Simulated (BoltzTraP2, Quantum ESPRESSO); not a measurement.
# Carriers in NiO2, part 3 of 7

Aim: where do the bands of NiO2 have their extrema, how heavy are electrons and holes, and what Seebeck coefficient follows?

Quantum ESPRESSO 7.5; DFT PBEsol, scalar-relativistic, plane waves, PseudoDojo norm-conserving pseudopotentials.

So far, gap on the ground-state mesh (eV): step 2 (a first look on a coarse mesh) 0.935; step 3 (relaxing the structure) 0.932. The relaxed cell has a = 2.785, c = 4.777 Å (conventional setting).

### 4. Ground state

The self-consistent density of the unstrained cell, on which its band runs build.

The input, scf.in:

```
 &control
    calculation='scf',
    prefix='x',
    outdir='./tmp',
    pseudo_dir='./pseudo',
    tprnfor=.true.,
    tstress=.true.,
 /
 &system
    ibrav=0,
    nat=3,
    ntyp=2,
    ecutwfc=98.0,
    occupations='fixed',
    nbnd=17,
 /
 &electrons
    conv_thr=1.0d-12,
    mixing_beta=0.7,
    electron_maxstep=100,
 /
ATOMIC_SPECIES
 Ni     58.6934  Ni.upf
 O      15.9990  O.upf
CELL_PARAMETERS angstrom
     2.785240992    0.000000000    0.000000000
    -1.392620497    2.412089455    0.000000000
     0.000000000    0.000000000    4.777265325
ATOMIC_POSITIONS crystal
 Ni     0.000000000   0.000000000   0.500000000
 O      0.666666667   0.333333333   0.694833100
 O      0.333333333   0.666666667   0.305166900
K_POINTS automatic
 12 12 6 0 0 0
```

Started as:

```sh
$ OMP_NUM_THREADS=1 mpirun -n 4 pw.x -nk 4 -in scf.in > scf.out
```

The program printed:

```text
[banner, memory and clock lines left out]
Program PWSCF v.7.5

     Message from routine setup:
     using ibrav=0 with symmetry is DISCOURAGED, use correct ibrav instead

     G-vector sticks info

     bravais-lattice index     =            0
     lattice parameter (alat)  =       5.2633  a.u.
     unit-cell volume          =     216.5869 (a.u.)^3
     number of atoms/cell      =            3
     number of atomic types    =            2
     number of electrons       =        30.00
     number of Kohn-Sham states=           17
     kinetic-energy cutoff     =      98.0000  Ry
     charge density cutoff     =     392.0000  Ry
     scf convergence threshold =      1.0E-12
     mixing beta               =       0.7000
     number of iterations used =            8  plain     mixing
     Exchange-correlation= PBESOL
                           (   1   4  10   8   0   0   0)

     celldm(1)=   5.263343  celldm(2)=   0.000000  celldm(3)=   0.000000
     celldm(4)=   0.000000  celldm(5)=   0.000000  celldm(6)=   0.000000

     crystal axes: (cart. coord. in units of alat)
               a(1) = (   1.000000   0.000000   0.000000 )
               a(2) = (  -0.500000   0.866025   0.000000 )
               a(3) = (   0.000000   0.000000   1.715207 )

     reciprocal axes: (cart. coord. in units 2 pi/alat)
               b(1) = (  1.000000  0.577350 -0.000000 )
               b(2) = (  0.000000  1.154701  0.000000 )
               b(3) = (  0.000000 -0.000000  0.583020 )

     PseudoPot. # 1 for Ni read from file:
     ./pseudo/Ni.upf
     Pseudo is Norm-conserving + core correction, Zval = 18.0
     Using radial grid of 1356 points,  6 beta functions with:
                l(1) =   0
                l(2) =   0
                l(3) =   1
                l(4) =   1
                l(5) =   2
                l(6) =   2

     PseudoPot. # 2 for O  read from file:
     ./pseudo/O.upf
     Pseudo is Norm-conserving + core correction, Zval =  6.0
     Using radial grid of  936 points,  5 beta functions with:
                l(1) =   0
                l(2) =   0
                l(3) =   1
                l(4) =   1
                l(5) =   2

     atomic species   valence    mass     pseudopotential
     Ni               18.00    58.69340     Ni( 1.00)
     O                 6.00    15.99900     O ( 1.00)

     12 Sym. Ops., with inversion, found

   Cartesian axes

     site n.     atom                  positions (alat units)
         1        Ni     tau(   1) = (   0.0000000   0.0000000   0.8576036  )
         2        O      tau(   2) = (   0.5000000   0.2886751   1.1917827  )
         3        O      tau(   3) = (  -0.0000000   0.5773503   0.5234245  )

     number of k points=   100

     Number of k-points >= 100: set verbosity='high' to print them.

     Dense  grid:    28413 G-vectors     FFT dimensions: (  36,  36,  60)

     Initial potential from superposition of free atoms

     starting charge      29.9998, renormalised to      30.0000
     Starting wfcs are   18 randomized atomic wfcs

     per-process dynamical memory:    46.5 Mb

     Self-consistent Calculation

     iteration #  1     ecut=    98.00 Ry     beta= 0.70
     Davidson diagonalization with overlap
     ethr =  1.00E-02,  avg # of iterations =  2.0

     total energy              =    -400.61540028 Ry
     estimated scf accuracy    <       0.75444237 Ry

     iteration #  2     ecut=    98.00 Ry     beta= 0.70
     Davidson diagonalization with overlap
     ethr =  2.51E-03,  avg # of iterations =  2.0

     total energy              =    -400.41673563 Ry
     estimated scf accuracy    <       6.23531837 Ry

     iteration #  3     ecut=    98.00 Ry     beta= 0.70
     Davidson diagonalization with overlap
     ethr =  2.51E-03,  avg # of iterations =  2.0

     total energy              =    -401.07293597 Ry
     estimated scf accuracy    <       0.02140119 Ry

     iteration #  4     ecut=    98.00 Ry     beta= 0.70
     Davidson diagonalization with overlap
     ethr =  7.13E-05,  avg # of iterations =  2.0

     total energy              =    -401.07914540 Ry
     estimated scf accuracy    <       0.00146393 Ry

     iteration #  5     ecut=    98.00 Ry     beta= 0.70
     Davidson diagonalization with overlap
     ethr =  4.88E-06,  avg # of iterations =  1.9

     total energy              =    -401.07914351 Ry
     estimated scf accuracy    <       0.00032058 Ry

     iteration #  6     ecut=    98.00 Ry     beta= 0.70
     Davidson diagonalization with overlap
     ethr =  1.07E-06,  avg # of iterations =  1.2

     total energy              =    -401.07918058 Ry
     estimated scf accuracy    <       0.00000402 Ry

     iteration #  7     ecut=    98.00 Ry     beta= 0.70
     Davidson diagonalization with overlap
     ethr =  1.34E-08,  avg # of iterations =  3.0

     total energy              =    -401.07918267 Ry
     estimated scf accuracy    <       0.00000171 Ry

     iteration #  8     ecut=    98.00 Ry     beta= 0.70
     Davidson diagonalization with overlap
     ethr =  5.69E-09,  avg # of iterations =  1.1

     total energy              =    -401.07918247 Ry
     estimated scf accuracy    <       0.00000061 Ry

     iteration #  9     ecut=    98.00 Ry     beta= 0.70
     Davidson diagonalization with overlap
     ethr =  2.03E-09,  avg # of iterations =  2.0

     total energy              =    -401.07918260 Ry
     estimated scf accuracy    <          9.0E-09 Ry

     iteration # 10     ecut=    98.00 Ry     beta= 0.70
     Davidson diagonalization with overlap
     ethr =  2.99E-11,  avg # of iterations =  1.6

     total energy              =    -401.07918260 Ry
     estimated scf accuracy    <          3.0E-09 Ry

     iteration # 11     ecut=    98.00 Ry     beta= 0.70
     Davidson diagonalization with overlap
     ethr =  9.90E-12,  avg # of iterations =  2.0

     total energy              =    -401.07918260 Ry
     estimated scf accuracy    <          1.6E-10 Ry

     iteration # 12     ecut=    98.00 Ry     beta= 0.70
     Davidson diagonalization with overlap
     ethr =  5.29E-13,  avg # of iterations =  2.0

     total energy              =    -401.07918260 Ry
     estimated scf accuracy    <          3.4E-12 Ry

     iteration # 13     ecut=    98.00 Ry     beta= 0.70
     Davidson diagonalization with overlap
     ethr =  1.00E-13,  avg # of iterations =  1.0

     End of self-consistent calculation

     Number of k-points >= 100: set verbosity='high' to print the bands.

     highest occupied, lowest unoccupied level (ev):     7.0507    7.9826

!    total energy              =    -401.07918260 Ry
     estimated scf accuracy    <          7.1E-13 Ry

     The total energy is the sum of the following terms:
     one-electron contribution =    -345.33437573 Ry
     hartree contribution      =     184.94999913 Ry
     xc contribution           =     -58.60219548 Ry
     ewald contribution        =    -182.09261051 Ry

     convergence has been achieved in  13 iterations

     Forces acting on atoms (cartesian axes, Ry/au):

     atom    1 type  1   force =     0.00000000    0.00000000    0.00000000
     atom    2 type  2   force =    -0.00000000   -0.00000000   -0.00000580
     atom    3 type  2   force =     0.00000000    0.00000000    0.00000580

     Total force =     0.000008     Total SCF correction =     0.000000

     Computing stress (Cartesian axis) and pressure

          total   stress  (Ry/bohr**3)                   (kbar)     P=        0.47
   0.00000101   0.00000000   0.00000000            0.15        0.00        0.00
   0.00000000   0.00000101  -0.00000000            0.00        0.15       -0.00
   0.00000000  -0.00000000   0.00000753            0.00       -0.00        1.11

     XML data file, charge density, pseudopotentials, collected wavefunctions
```

Elapsed: 24 s, on 4 MPI ranks of Arm Neoverse V2, shared host; peak memory 0.09 GiB; 97 s of CPU time.

This step gave:

* pressure: 0.04700 GPa

At this level the gap is 0.93 eV on the k-mesh of the self-consistent run, which can miss the band edges.

### 5. Bands over the whole zone

A mesh of 18×18×8 points at fixed density shows where the extrema lie and feeds the interpolation.

nscf.in, as its differences from scf.in of step 4:

```diff
@@ -1,3 +1,4 @@
  &control
-    calculation='scf',
+  verbosity = 'high'
+    calculation='nscf',
     prefix='x',
@@ -5,6 +6,5 @@
     pseudo_dir='./pseudo',
-    tprnfor=.true.,
-    tstress=.true.,
  /
  &system
+  nbnd = 24
     ibrav=0,
@@ -14,5 +14,6 @@
     occupations='fixed',
-    nbnd=17,
  /
  &electrons
+  diago_full_acc = .true.
+  diago_thr_init = 1.0d-9
     conv_thr=1.0d-12,
@@ -33,2 +34,2 @@
 K_POINTS automatic
- 12 12 6 0 0 0
+ 18 18 8 0 0 0
```

Started as:

```sh
$ OMP_NUM_THREADS=1 mpirun -n 4 pw.x -nk 4 -in nscf.in > nscf.out
```

The program printed:

```text
[banner, memory and clock lines left out]
Program PWSCF v.7.5

     Atomic positions and unit cell read from directory:
     ./tmp/x.save/

     Message from routine setup:
     using ibrav=0 with symmetry is DISCOURAGED, use correct ibrav instead

     G-vector sticks info

     bravais-lattice index     =            0
     lattice parameter (alat)  =       5.2633  a.u.
     unit-cell volume          =     216.5869 (a.u.)^3
     number of atoms/cell      =            3
     number of atomic types    =            2
     number of electrons       =        30.00
     number of Kohn-Sham states=           24
     kinetic-energy cutoff     =      98.0000  Ry
     charge density cutoff     =     392.0000  Ry
     Exchange-correlation= PBESOL
                           (   1   4  10   8   0   0   0)

     celldm(1)=   5.263343  celldm(2)=   0.000000  celldm(3)=   0.000000
     celldm(4)=   0.000000  celldm(5)=   0.000000  celldm(6)=   0.000000

     crystal axes: (cart. coord. in units of alat)
               a(1) = (   1.000000   0.000000   0.000000 )
               a(2) = (  -0.500000   0.866025   0.000000 )
               a(3) = (   0.000000   0.000000   1.715207 )

     reciprocal axes: (cart. coord. in units 2 pi/alat)
               b(1) = (  1.000000  0.577350 -0.000000 )
               b(2) = (  0.000000  1.154701  0.000000 )
               b(3) = (  0.000000 -0.000000  0.583020 )

     PseudoPot. # 1 for Ni read from file:
     ./pseudo/Ni.upf
     Pseudo is Norm-conserving + core correction, Zval = 18.0
     Using radial grid of 1356 points,  6 beta functions with:
                l(1) =   0
                l(2) =   0
                l(3) =   1
                l(4) =   1
                l(5) =   2
                l(6) =   2

     PseudoPot. # 2 for O  read from file:
     ./pseudo/O.upf
     Pseudo is Norm-conserving + core correction, Zval =  6.0
     Using radial grid of  936 points,  5 beta functions with:
                l(1) =   0
                l(2) =   0
                l(3) =   1
                l(4) =   1
                l(5) =   2

     atomic species   valence    mass     pseudopotential
     Ni               18.00    58.69340     Ni( 1.00)
     O                 6.00    15.99900     O ( 1.00)

     12 Sym. Ops., with inversion, found

   Cartesian axes

     site n.     atom                  positions (alat units)
         1        Ni     tau(   1) = (   0.0000000   0.0000000   0.8576036  )
         2        O      tau(   2) = (   0.5000000   0.2886751   1.1917827  )
         3        O      tau(   3) = (  -0.0000000   0.5773503   0.5234245  )

   Crystallographic axes

     site n.     atom                  positions (cryst. coord.)
         1        Ni     tau(   1) = (  0.0000000  0.0000000  0.5000000  )
         2        O      tau(   2) = (  0.6666667  0.3333333  0.6948331  )
         3        O      tau(   3) = (  0.3333333  0.6666667  0.3051669  )

     number of k points=   266
                       cart. coord. in units 2pi/alat
        k(    1) = (   0.0000000   0.0000000   0.0000000), wk =   0.0007716
        k(    2) = (   0.0000000   0.0000000   0.0728775), wk =   0.0015432
        k(    3) = (   0.0000000   0.0000000   0.1457550), wk =   0.0015432
        k(    4) = (   0.0000000   0.0000000   0.2186325), wk =   0.0015432
        k(    5) = (   0.0000000   0.0000000  -0.2915100), wk =   0.0007716
        k(    6) = (   0.0000000   0.0641500   0.0000000), wk =   0.0046296
        [...]

                       cryst. coord.
        k(    1) = (   0.0000000   0.0000000   0.0000000), wk =   0.0007716
        k(    2) = (   0.0000000   0.0000000   0.1250000), wk =   0.0015432
        k(    3) = (   0.0000000   0.0000000   0.2500000), wk =   0.0015432
        k(    4) = (   0.0000000   0.0000000   0.3750000), wk =   0.0015432
        k(    5) = (   0.0000000   0.0000000  -0.5000000), wk =   0.0007716
        k(    6) = (   0.0000000   0.0555556   0.0000000), wk =   0.0046296
        [...]

     Dense  grid:    28413 G-vectors     FFT dimensions: (  36,  36,  60)

     Dynamical RAM for                 wfc:       1.30 MB

     Dynamical RAM for     wfc (w. buffer):       1.30 MB

     Dynamical RAM for           str. fact:       0.87 MB

     Dynamical RAM for           local pot:       0.00 MB

     Dynamical RAM for          nlocal pot:       2.38 MB

     Dynamical RAM for                qrad:       3.18 MB

     Dynamical RAM for          rho,v,vnew:       3.08 MB

     Dynamical RAM for           G-vectors:       1.84 MB

     Dynamical RAM for          h,s,v(r/c):       0.11 MB

     Dynamical RAM for          <psi|beta>:       0.02 MB

     Dynamical RAM for                 psi:       2.60 MB

     Dynamical RAM for                hpsi:       2.60 MB

     Dynamical RAM for      wfcinit/wfcrot:       2.61 MB

     The potential is recalculated from file :
     ./tmp/x.save/charge-density

     Starting wfcs are   18 randomized atomic wfcs +    6 random wfcs

     Band Structure Calculation
     Davidson diagonalization with overlap

     Computing kpt #:     1  of    67 on this pool

     Computing kpt #:     2  of    67 on this pool

     Computing kpt #:     3  of    67 on this pool

     Computing kpt #:     4  of    67 on this pool

     Computing kpt #:     5  of    67 on this pool

     Computing kpt #:     6  of    67 on this pool

     Computing kpt #:     7  of    67 on this pool

     Computing kpt #:     8  of    67 on this pool

     Computing kpt #:     9  of    67 on this pool

     Computing kpt #:    10  of    67 on this pool

     Computing kpt #:    11  of    67 on this pool

     Computing kpt #:    12  of    67 on this pool

     Computing kpt #:    13  of    67 on this pool

     Computing kpt #:    14  of    67 on this pool

     Computing kpt #:    15  of    67 on this pool

     Computing kpt #:    16  of    67 on this pool

[...]
Computing kpt #:    60  of    67 on this pool

     Computing kpt #:    61  of    67 on this pool

     Computing kpt #:    62  of    67 on this pool

     Computing kpt #:    63  of    67 on this pool

     Computing kpt #:    64  of    67 on this pool

     Computing kpt #:    65  of    67 on this pool

     Computing kpt #:    66  of    67 on this pool

     Computing kpt #:    67  of    67 on this pool

     ethr =  1.00E-09,  avg # of iterations = 18.4

     End of band structure calculation

          k = 0.0000 0.0000 0.0000 (  3539 PWs)   bands (ev):

   -96.9675 -57.5454 -57.5454 -57.2719 -12.7667 -10.1789   1.1598   1.2456
     1.2456   4.8969   4.8969   5.8245   5.8245   6.0233   6.7282   9.2647
     9.2647  14.5989  18.0145  21.2042  26.7532  26.7532  29.7985  31.0630

          k = 0.0000 0.0000 0.0729 (  3551 PWs)   bands (ev):

   -96.9675 -57.5454 -57.5454 -57.2719 -12.7572 -10.1972   1.2287   1.2463
     1.2463   4.8967   4.8967   5.8214   5.8214   5.8465   6.7988   9.2682
     9.2682  14.7761  17.9646  21.0612  26.7538  26.7538  29.4626  31.2263

          k = 0.0000 0.0000 0.1458 (  3550 PWs)   bands (ev):

   -96.9675 -57.5454 -57.5454 -57.2719 -12.7338 -10.2414   1.2480   1.2480
     1.4070   4.8961   4.8961   5.4812   5.8140   5.8140   6.9001   9.2766
     9.2766  15.2641  17.7741  20.7299  26.7565  26.7565  28.8824  30.9357

          k = 0.0000 0.0000 0.2186 (  3538 PWs)   bands (ev):

   -96.9675 -57.5454 -57.5454 -57.2719 -12.7097 -10.2862   1.2497   1.2497
     1.6075   4.8955   4.8955   5.1384   5.8066   5.8066   6.9618   9.2850
     9.2850  15.9536  17.3594  20.4269  26.7610  26.7610  28.4344  30.6765

     [... levels at further points cut ...]
          k =-0.2778 0.5453-0.2186 (  3546 PWs)   bands (ev):

   -96.9619 -57.5890 -57.5782 -57.2631 -10.6637 -10.5535   1.0011   1.1784
     1.9823   3.3230   3.4925   4.1806   5.2665   6.1076   6.3677   8.5282
     8.5922  20.3649  21.6376  22.1166  22.7804  23.2697  23.8673  26.8205

     highest occupied, lowest unoccupied level (ev):     7.0578    7.9608

     XML data file, pseudopotentials, collected wavefunctions
```

Elapsed: 31 s, on 4 MPI ranks; peak memory 0.08 GiB; 2.1 min of CPU time.

Numbers from this step:

```
gap on the band mesh : 0.903 eV
```

(Part 3 of 7 ends here.)

[Launcher and loader lines and one remark on files are left out of these logs.]

[Logs are printed without paths, hosts, clocks, repeated set-up lines and the standing remarks that a program may print on its own settings, such as how far it seeks lower states.]

[Hosts, paths, dates, database ids (printed as entryN), source tags and the programs' standing remarks are cut or masked in the printed files.]
